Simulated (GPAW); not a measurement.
## Cost against accuracy in the optics of AgI

How far do the settings move the optical read-outs of AgI? The cell comes from an older database entry, whose edges can differ from later determinations, mostly by under a per cent.

Calculated with GPAW 26.7.0; DFT, PBE, plane-wave PAW (GPAW data sets), scalar-relativistic, RPA, optical limit.

The database entry behind the starting cell differs from later determinations by our own check (about 0.3 % short), so it need not match the best structure at ambient conditions.

**1. Starting point**

It takes space group F-43m (No. 216, cubic). The conventional cell has a = 6.473 Å, b = 6.473 Å, c = 6.473 Å, α = 90.00°, β = 90.00°, γ = 90.00°. Nearest to I lie 4 Ag at 2.80 Å. Nearest to Ag lie 4 I at 2.80 Å. Farther neighbours and most contacts between anions are not listed.

As a file:

```xyz
2
Lattice="0.0000 3.2365 3.2365 3.2365 0.0000 3.2365 3.2365 3.2365 0.0000" Properties=species:S:1:pos:R:3 pbc="T T T"
I     4.8548    4.8548    4.8548
Ag    0.0000    0.0000    0.0000
```

**2. Bands for the response**

The response needs many more empty bands than the density does.

This step: DFT, PBE, plane-wave PAW (GPAW data sets), scalar-relativistic, bands at fixed density (GPAW 26.7.0).

nscf.py

```python
from ase.dft.bandgap import bandgap
from gpaw import GPAW, FermiDirac

calc = GPAW('gs.gpw').fixed_density(kpts={'size': (9, 9, 9), 'gamma': True}, nbands=68, convergence={'bands': 62},
                                    occupations=FermiDirac(0.001), txt='nscf.txt')
print('gap (eV)', bandgap(calc, output=None)[0])
print('direct gap (eV)', bandgap(calc, direct=True, output=None)[0])
print('top band over the Fermi level (eV)', min(calc.get_eigenvalues(kpt=k)[61] for k in range(len(calc.get_ibz_k_points()))) - calc.get_fermi_level())
calc.write('full.gpw', mode='all')
```

Run with:

```console
OMP_NUM_THREADS=1 python nscf.py
```

Numbers of over 12 decimals in the logs are rounded to 6 here.

The log of the run:

```text
Diagonalizing LCAO Hamiltonian
Converting LCAO to pw mode
convergence criteria:
- Maximum integral of absolute [eigenst]ate change: 4e-08 eV^2 / valence electron
maximum number of iterations: 150

SCF iterations
|iter     |      energy | eigst |  dens |
|iter:   1||             | +3.84 |       |
|iter:   2||             | +2.56 |       |
|iter:   3||             | +1.32 |       |
[...]
|iter:  16||             | -6.91 |       |
|iter:  17||             | -7.29 |       |
|iter:  18||             | -7.57c|       |
SCF steps: 18
  __  _  _
 | _ |_)|_||  |
 |__||  | ||/\| - 26.7.0

Versions:
  Python: 3.12.14
  ASE:    3.29.0
  Numpy:  2.5.5
  Scipy:  1.18.1
  Libxc:  7.0.0

Input parameters:
  mode=PW(ecut=500.0),
  convergence={'bands': 62},
  gpts=array([24, 24, 24]),
  kpts=MonkhorstPack(size=(9, 9, 9), gamma=True),
  maxiter=150,
  nbands=68,
  occupations=Occupations(name='fermi-dirac', width=0.001, fixmagmom=False),
  parallel={},
  xc=XC(name='PBE')

--- standard output ---
gap (eV) 1.337191
direct gap (eV) 1.337191
top band over the Fermi level (eV) 39.548717
```

Run time: 2.1 min. Hardware: 1 thread of Arm Neoverse V1, shared host; peak memory 0.23 GiB.

Read-outs, printed or worked out from the files:

* gap on the k-mesh: 1.337 eV
* direct gap on the mesh: 1.337 eV

**3. Dielectric function, RPA**

Transitions between filled and empty bands, summed over the zone, give the optical response, so mesh, band count and broadening shape it.

The induced potential is part of this response.

This step: DFT, PBE, plane-wave PAW (GPAW data sets), scalar-relativistic, RPA, optical limit (GPAW 26.7.0).

df.py

```python
from gpaw.response.df import DielectricFunction

df = DielectricFunction('full.gpw', frequencies={'type': 'nonlinear', 'domega0': 0.03, 'omega2': 8},
                        ecut=50,
                        eta=0.15,
                        nbands=62,
                        txt='df.txt')
for direction in ['x']:
    df.get_dielectric_function(xc='RPA', direction=direction, filename=f'df_{direction}.csv')
```

Run with:

```console
OMP_NUM_THREADS=1 python df.py
```

The log of the run:

```text
Using integrator: PointIntegrator
NonLinearFrequencyDescriptor(from 0.000 to 99.342 eV, 540 points)
Nonperiodic BCs:  [False False False]
Using integrator: PointIntegrator
NonLinearFrequencyDescriptor(from 0.000 to 99.342 eV, 540 points)
Nonperiodic BCs:  [False False False]

Calculating chi0 body with:
    Ground state adapter containing:
    Number of spins: 1
    Number of kpoints: 729
    Number of irreducible kpoints: 35
    Number of completely occupied states: 12
    Number of partially occupied states: 12

    Linear response parametrization:
    q_c: [0.0, 0.0, 0.0]
[...]
Calculating chi0 optical extensions with:
    Ground state adapter containing:
    Number of spins: 1
    Number of kpoints: 729
    Number of irreducible kpoints: 35
    Number of completely occupied states: 12
    Number of partially occupied states: 12

    Linear response parametrization:
    Number of frequency points: 540
    Planewave cutoff: 50.0
    Number of bands: 62
    Number of planewaves: 59
    Broadening (eta): 0.15
Integrating chi0 head and wings.

Symmetries of q_c:
    Direct symmetries (Uq -> q): 24
    Indirect symmetries (TUq -> q): 24
In total 48 allowed symmetries.

35 groups of equivalent kpoints. 95.198903% reduction.

Integral kind: spectral function wings
```

It took 16 s on 1 thread; peak memory 0.32 GiB.

Read-outs, printed or worked out from the files:

| Item | Value |
| --- | --- |
| electronic dielectric constant ε∞, mean over x, y and z (by symmetry where fewer were run) | 5.049 |
| main peak of Im epsilon, first axis | 5.509 eV |

The Im ε, E ∥ x has structure finer than the step of the table below, so its rows give means over 0.5 eV, whole bins alone (the curve runs from 0 to 14.0 eV). Peaks (eV: height): 3.85: 4.16, 5.51: 6.31, 6.93: 5.29.

Values under the direct gap are tails of Lorentzian lines. The Im ε, E ∥ x by photon energy; means over each step:

```csv
photon energy (eV),"Im ε, E ∥ x"
0.5,0.0526
1.0,0.240
1.5,0.625
2.0,1.30
2.5,1.44
3.0,2.21
3.5,2.93
4.0,3.74
4.5,3.02
5.0,3.71
5.5,5.59
6.0,4.55
6.5,4.56
7.0,4.89
7.5,4.06
8.0,4.09
8.5,3.16
9.0,2.10
9.5,2.11
10.0,1.87
10.5,1.80
11.0,1.48
11.5,1.16
12.0,1.03
12.5,0.859
13.0,0.784
13.5,0.760
```

**4. Scissors of 0.4 eV**

The gap is opened by hand; the transitions move up and the static response falls.

df.py: that of step 3 with these lines changed.

```diff
@@ -6,2 +6,3 @@
                         nbands=62,
+                        eshift=0.4,
                         txt='df.txt')
```

Run with:

```console
OMP_NUM_THREADS=1 python df.py
```

The log of the run:

```text
Using integrator: PointIntegrator
NonLinearFrequencyDescriptor(from 0.000 to 99.342 eV, 540 points)
Nonperiodic BCs:  [False False False]
Using integrator: PointIntegrator
NonLinearFrequencyDescriptor(from 0.000 to 99.342 eV, 540 points)
Nonperiodic BCs:  [False False False]

Calculating chi0 body with:
    Ground state adapter containing:
    Number of spins: 1
    Number of kpoints: 729
    Number of irreducible kpoints: 35
    Number of completely occupied states: 12
    Number of partially occupied states: 12

    Linear response parametrization:
    q_c: [0.0, 0.0, 0.0]
[...]
Calculating chi0 optical extensions with:
    Ground state adapter containing:
    Number of spins: 1
    Number of kpoints: 729
    Number of irreducible kpoints: 35
    Number of completely occupied states: 12
    Number of partially occupied states: 12

    Linear response parametrization:
    Number of frequency points: 540
    Planewave cutoff: 50.0
    Number of bands: 62
    Number of planewaves: 59
    Broadening (eta): 0.15
Integrating chi0 head and wings.

Symmetries of q_c:
    Direct symmetries (Uq -> q): 24
    Indirect symmetries (TUq -> q): 24
In total 48 allowed symmetries.

35 groups of equivalent kpoints. 95.198903% reduction.

Integral kind: spectral function wings
```

The job ended after 16 s (1 thread; peak memory 0.32 GiB).

Numbers from this step:

- electronic dielectric constant ε∞, mean over x, y and z (by symmetry where fewer were run): 4.734
- main peak of Im epsilon, first axis: 5.910 eV

The Im ε has structure finer than the step of the table below, so its rows give means over 0.5 eV, whole bins alone (the curve runs from 0 to 14.0 eV). Peaks (eV: height): base run 3.85: 4.16, 5.51: 6.31, 6.93: 5.29; scissors of 0.4 eV 4.24: 4.17, 5.92: 6.33, 7.32: 5.30.

The runs together. Im ε against photon energy; means over each step:

```csv
photon energy (eV),base run,scissors of 0.4 eV
0.5,0.0526,0.0307
1.0,0.240,0.0822
1.5,0.625,0.371
2.0,1.30,0.684
2.5,1.44,1.37
3.0,2.21,1.56
3.5,2.93,2.48
4.0,3.74,3.10
4.5,3.02,3.50
5.0,3.71,3.19
5.5,5.59,4.00
6.0,4.55,5.56
6.5,4.56,4.43
7.0,4.89,4.79
7.5,4.06,4.73
8.0,4.09,4.01
8.5,3.16,3.97
9.0,2.10,2.98
9.5,2.11,2.00
10.0,1.87,2.15
10.5,1.80,1.82
11.0,1.48,1.79
11.5,1.16,1.41
12.0,1.03,1.11
12.5,0.859,1.01
13.0,0.784,0.850
13.5,0.760,0.771
```

ε∞ goes from 5.05 to 4.73 and the main peak goes from 5.51 to 5.91 eV, at about the same cost with the bands' step included (this step alone took 16 s, against 16 s).

**5. Scissors of 0.8 eV**

df.py: that of step 4 with these lines changed.

```diff
@@ -6,3 +6,3 @@
                         nbands=62,
-                        eshift=0.4,
+                        eshift=0.8,
                         txt='df.txt')
```

Run with:

```console
OMP_NUM_THREADS=1 python df.py
```

The log of the run:

```text
Using integrator: PointIntegrator
NonLinearFrequencyDescriptor(from 0.000 to 99.342 eV, 540 points)
Nonperiodic BCs:  [False False False]
Using integrator: PointIntegrator
NonLinearFrequencyDescriptor(from 0.000 to 99.342 eV, 540 points)
Nonperiodic BCs:  [False False False]

Calculating chi0 body with:
    Ground state adapter containing:
    Number of spins: 1
    Number of kpoints: 729
    Number of irreducible kpoints: 35
    Number of completely occupied states: 12
    Number of partially occupied states: 12

    Linear response parametrization:
    q_c: [0.0, 0.0, 0.0]
[...]
Calculating chi0 optical extensions with:
    Ground state adapter containing:
    Number of spins: 1
    Number of kpoints: 729
    Number of irreducible kpoints: 35
    Number of completely occupied states: 12
    Number of partially occupied states: 12

    Linear response parametrization:
    Number of frequency points: 540
    Planewave cutoff: 50.0
    Number of bands: 62
    Number of planewaves: 59
    Broadening (eta): 0.15
Integrating chi0 head and wings.

Symmetries of q_c:
    Direct symmetries (Uq -> q): 24
    Indirect symmetries (TUq -> q): 24
In total 48 allowed symmetries.

35 groups of equivalent kpoints. 95.198903% reduction.

Integral kind: spectral function wings
```

It took 16 s on 1 thread; peak memory 0.32 GiB.

Numbers from this step:

| Item | Value |
| --- | --- |
| electronic dielectric constant ε∞, mean over x, y and z (by symmetry where fewer were run) | 4.477 |
| main peak of Im epsilon, first axis | 6.311 eV |

The Im ε has structure finer than the step of the table below, so its rows give means over 0.5 eV, whole bins alone (the curve runs from 0 to 14.0 eV). Peaks (eV: height): base run 3.85: 4.16, 5.51: 6.31, 6.93: 5.29; scissors of 0.8 eV 4.65: 4.17, 6.33: 6.30, 7.73: 5.31.

The runs together. Table of Im ε by photon energy; means over each step:

```csv
photon energy (eV),base run,scissors of 0.8 eV
0.5,0.0526,0.0209
1.0,0.240,0.0488
1.5,0.625,0.109
2.0,1.30,0.490
2.5,1.44,0.848
3.0,2.21,1.33
3.5,2.93,1.68
4.0,3.74,2.70
4.5,3.02,3.33
5.0,3.71,3.24
5.5,5.59,3.36
6.0,4.55,4.46
6.5,4.56,5.35
7.0,4.89,4.32
7.5,4.06,5.01
8.0,4.09,4.54
8.5,3.16,4.02
9.0,2.10,3.80
9.5,2.11,2.77
10.0,1.87,1.96
10.5,1.80,2.14
11.0,1.48,1.82
11.5,1.16,1.75
12.0,1.03,1.35
12.5,0.859,1.08
13.0,0.784,0.977
13.5,0.760,0.842
```

ε∞ goes from 5.05 to 4.48 and the main peak goes from 5.51 to 6.31 eV, at about the same cost with the bands' step included (this step alone took 16 s, against 16 s).

**6. Scissors of 1.2 eV**

df.py: that of step 5 with these lines changed.

```diff
@@ -6,3 +6,3 @@
                         nbands=62,
-                        eshift=0.8,
+                        eshift=1.2,
                         txt='df.txt')
```

Run with:

```console
OMP_NUM_THREADS=1 python df.py
```

The log of the run:

```text
Using integrator: PointIntegrator
NonLinearFrequencyDescriptor(from 0.000 to 99.342 eV, 540 points)
Nonperiodic BCs:  [False False False]
Using integrator: PointIntegrator
NonLinearFrequencyDescriptor(from 0.000 to 99.342 eV, 540 points)
Nonperiodic BCs:  [False False False]

Calculating chi0 body with:
    Ground state adapter containing:
    Number of spins: 1
    Number of kpoints: 729
    Number of irreducible kpoints: 35
    Number of completely occupied states: 12
    Number of partially occupied states: 12

    Linear response parametrization:
    q_c: [0.0, 0.0, 0.0]
[...]
Calculating chi0 optical extensions with:
    Ground state adapter containing:
    Number of spins: 1
    Number of kpoints: 729
    Number of irreducible kpoints: 35
    Number of completely occupied states: 12
    Number of partially occupied states: 12

    Linear response parametrization:
    Number of frequency points: 540
    Planewave cutoff: 50.0
    Number of bands: 62
    Number of planewaves: 59
    Broadening (eta): 0.15
Integrating chi0 head and wings.

Symmetries of q_c:
    Direct symmetries (Uq -> q): 24
    Indirect symmetries (TUq -> q): 24
In total 48 allowed symmetries.

35 groups of equivalent kpoints. 95.198903% reduction.

Integral kind: spectral function wings
```

Wall time 16 s (1 thread); peak memory 0.32 GiB.

Read-outs, printed or worked out from the files:

```
electronic dielectric constant ε∞, mean over x, y and z (by symmetry where fewer were run) : 4.262
main peak of Im epsilon, first axis                                                        : 6.709 eV
```

The Im ε has structure finer than the step of the table below, so its rows give means over 0.5 eV, whole bins alone (the curve runs from 0 to 14.0 eV). Peaks (eV: height): base run 3.85: 4.16, 5.51: 6.31, 6.93: 5.29; scissors of 1.2 eV 5.03: 4.18, 6.71: 6.32, 8.15: 5.30.

The runs together. The Im ε by photon energy; means over each step:

```csv
photon energy (eV),base run,scissors of 1.2 eV
0.5,0.0526,0.0153
1.0,0.240,0.0339
1.5,0.625,0.0629
2.0,1.30,0.141
2.5,1.44,0.566
3.0,2.21,1.06
3.5,2.93,1.31
4.0,3.74,1.79
4.5,3.02,2.83
5.0,3.71,3.60
5.5,5.59,3.02
6.0,4.55,3.50
6.5,4.56,5.01
7.0,4.89,5.03
7.5,4.06,4.30
8.0,4.09,5.14
8.5,3.16,4.35
9.0,2.10,4.08
9.5,2.11,3.62
10.0,1.87,2.52
10.5,1.80,1.99
11.0,1.48,2.09
11.5,1.16,1.83
12.0,1.03,1.67
12.5,0.859,1.30
13.0,0.784,1.07
13.5,0.760,0.936
```

ε∞ goes from 5.05 to 4.26 and the main peak goes from 5.51 to 6.71 eV, at about the same cost with the bands' step included (this step alone took 16 s, against 16 s).

**7. Scissors of 1.6 eV**

df.py: that of step 6 with these lines changed.

```diff
@@ -6,3 +6,3 @@
                         nbands=62,
-                        eshift=1.2,
+                        eshift=1.6,
                         txt='df.txt')
```

Run with:

```console
OMP_NUM_THREADS=1 python df.py
```

The log of the run:

```text
Using integrator: PointIntegrator
NonLinearFrequencyDescriptor(from 0.000 to 99.342 eV, 540 points)
Nonperiodic BCs:  [False False False]
Using integrator: PointIntegrator
NonLinearFrequencyDescriptor(from 0.000 to 99.342 eV, 540 points)
Nonperiodic BCs:  [False False False]

Calculating chi0 body with:
    Ground state adapter containing:
    Number of spins: 1
    Number of kpoints: 729
    Number of irreducible kpoints: 35
    Number of completely occupied states: 12
    Number of partially occupied states: 12

    Linear response parametrization:
    q_c: [0.0, 0.0, 0.0]
[...]
Calculating chi0 optical extensions with:
    Ground state adapter containing:
    Number of spins: 1
    Number of kpoints: 729
    Number of irreducible kpoints: 35
    Number of completely occupied states: 12
    Number of partially occupied states: 12

    Linear response parametrization:
    Number of frequency points: 540
    Planewave cutoff: 50.0
    Number of bands: 62
    Number of planewaves: 59
    Broadening (eta): 0.15
Integrating chi0 head and wings.

Symmetries of q_c:
    Direct symmetries (Uq -> q): 24
    Indirect symmetries (TUq -> q): 24
In total 48 allowed symmetries.

35 groups of equivalent kpoints. 95.198903% reduction.

Integral kind: spectral function wings
```

Wall time 16 s (1 thread); peak memory 0.32 GiB.

Numbers from this step:

| Quantity | Value |
| --- | --- |
| electronic dielectric constant ε∞, mean over x, y and z (by symmetry where fewer were run) | 4.077 |
| main peak of Im epsilon, first axis | 7.107 eV |

The Im ε has structure finer than the step of the table below, so its rows give means over 0.5 eV, whole bins alone (the curve runs from 0 to 14.0 eV). Peaks (eV: height): base run 3.85: 4.16, 5.51: 6.31, 6.93: 5.29; scissors of 1.6 eV 5.47: 4.18, 7.10: 6.31, 8.52: 5.32.

The runs together. Table of Im ε by photon energy; means over each step:

```csv
photon energy (eV),base run,scissors of 1.6 eV
0.5,0.0526,0.0117
1.0,0.240,0.0253
1.5,0.625,0.0437
2.0,1.30,0.0759
2.5,1.44,0.188
3.0,2.21,0.614
3.5,2.93,1.21
4.0,3.74,1.37
4.5,3.02,1.96
5.0,3.71,2.87
5.5,5.59,3.78
6.0,4.55,2.95
6.5,4.56,3.61
7.0,4.89,5.44
7.5,4.06,4.76
8.0,4.09,4.39
8.5,3.16,5.09
9.0,2.10,4.20
9.5,2.11,4.15
10.0,1.87,3.41
10.5,1.80,2.31
11.0,1.48,2.06
11.5,1.16,2.01
12.0,1.03,1.84
12.5,0.859,1.59
13.0,0.784,1.25
13.5,0.760,1.07
```

ε∞ goes from 5.05 to 4.08 and the main peak goes from 5.51 to 7.11 eV, at about the same cost with the bands' step included (this step alone took 16 s, against 16 s).

**8. Scissors of 2 eV**

df.py: that of step 7 with these lines changed.

```diff
@@ -6,3 +6,3 @@
                         nbands=62,
-                        eshift=1.6,
+                        eshift=2.0,
                         txt='df.txt')
```

Run with:

```console
OMP_NUM_THREADS=1 python df.py
```

The log of the run:

```text
Using integrator: PointIntegrator
NonLinearFrequencyDescriptor(from 0.000 to 99.342 eV, 540 points)
Nonperiodic BCs:  [False False False]
Using integrator: PointIntegrator
NonLinearFrequencyDescriptor(from 0.000 to 99.342 eV, 540 points)
Nonperiodic BCs:  [False False False]

Calculating chi0 body with:
    Ground state adapter containing:
    Number of spins: 1
    Number of kpoints: 729
    Number of irreducible kpoints: 35
    Number of completely occupied states: 12
    Number of partially occupied states: 12

    Linear response parametrization:
    q_c: [0.0, 0.0, 0.0]
[...]
Calculating chi0 optical extensions with:
    Ground state adapter containing:
    Number of spins: 1
    Number of kpoints: 729
    Number of irreducible kpoints: 35
    Number of completely occupied states: 12
    Number of partially occupied states: 12

    Linear response parametrization:
    Number of frequency points: 540
    Planewave cutoff: 50.0
    Number of bands: 62
    Number of planewaves: 59
    Broadening (eta): 0.15
Integrating chi0 head and wings.

Symmetries of q_c:
    Direct symmetries (Uq -> q): 24
    Indirect symmetries (TUq -> q): 24
In total 48 allowed symmetries.

35 groups of equivalent kpoints. 95.198903% reduction.

Integral kind: spectral function wings
```

Run time: 16 s. Hardware: 1 thread; peak memory 0.32 GiB.

Numbers from this step:

```
electronic dielectric constant ε∞, mean over x, y and z (by symmetry where fewer were run) : 3.916
main peak of Im epsilon, first axis                                                        : 7.506 eV
```

The Im ε has structure finer than the step of the table below, so its rows give means over 0.5 eV, whole bins alone (the curve runs from 0 to 14.0 eV). Peaks (eV: height): base run 3.85: 4.16, 5.51: 6.31, 6.93: 5.29; scissors of 2 eV 5.87: 4.18, 7.50: 6.31, 8.89: 5.31.

The runs together. The Im ε by photon energy; means over each step:

```csv
photon energy (eV),base run,scissors of 2 eV
0.5,0.0526,0.00932
1.0,0.240,0.0197
1.5,0.625,0.0328
2.0,1.30,0.0521
2.5,1.44,0.0895
3.0,2.21,0.268
3.5,2.93,0.648
4.0,3.74,1.32
4.5,3.02,1.46
5.0,3.71,2.22
5.5,5.59,2.95
6.0,4.55,3.76
6.5,4.56,3.05
7.0,4.89,3.74
7.5,4.06,5.62
8.0,4.09,4.59
8.5,3.16,4.59
9.0,2.10,4.93
9.5,2.11,4.10
10.0,1.87,4.15
10.5,1.80,3.22
11.0,1.48,2.15
11.5,1.16,2.15
12.0,1.03,1.92
12.5,0.859,1.84
13.0,0.784,1.51
13.5,0.760,1.19
```

ε∞ goes from 5.05 to 3.92 and the main peak goes from 5.51 to 7.51 eV, at about the same cost with the bands' step included (this step alone took 16 s, against 16 s).

**9. Runs side by side**

Times include the step that made the bands; memory is that of the last step alone.

Times are for 1 thread of Arm Neoverse V1, shared host. The runs compared:

```csv
no.,run,"electronic dielectric constant ε∞, mean over x, y and z (by symmetry where fewer were run)","main peak of Im epsilon, first axis (eV)",time,memory (GiB)
1,"dielectric function, RPA",5.049,5.509,2.4 min,0.32
2,scissors of 0.4 eV,4.734,5.910,2.4 min,0.32
3,scissors of 0.8 eV,4.477,6.311,2.4 min,0.32
4,scissors of 1.2 eV,4.262,6.709,2.4 min,0.32
5,scissors of 1.6 eV,4.077,7.107,2.4 min,0.32
6,scissors of 2 eV,3.916,7.506,2.4 min,0.32
```

**10. Results**

* electronic dielectric constant ε∞, mean over x, y and z (by symmetry where fewer were run) (RPA): 5.05
* main peak of Im epsilon, first axis: 5.51 eV

ε∞ moves most in “scissors of 2 eV” (-22 %), “scissors of 1.6 eV” (-19 %) and “scissors of 1.2 eV” (-16 %). On the mesh the gap is 1.34 eV and the least direct gap 1.34 eV. Across the runs of step 9 the electronic dielectric constant ε∞, mean over x, y and z (by symmetry where fewer were run) runs from 3.92 (scissors of 2 eV) to 5.05 (dielectric function, RPA). Excitons and phonon-assisted transitions are missing; PBE gaps are as a rule too small, which pulls the onset down and ε∞ up. Spin-orbit coupling is left out although heavy atoms are present. The sum runs over mesh points, so small or evenly spaced maxima can still be ripples of the mesh. In this version of GPAW the matrix elements of the optical limit are incomplete, which can lower ε − 1 by up to a tenth where first-row anions or d states rule, and shift it by more in d metals.

[Machine, clock and banner lines and Python warnings are left out of the logs.]

[Logs are printed without paths, hosts, clocks, repeated set-up lines and the standing remarks that a program may print on its own settings, such as how far it seeks lower states.]

[Hosts, paths, dates, database ids (printed as entryN), source tags and the programs' standing remarks are cut or masked in the printed files.]
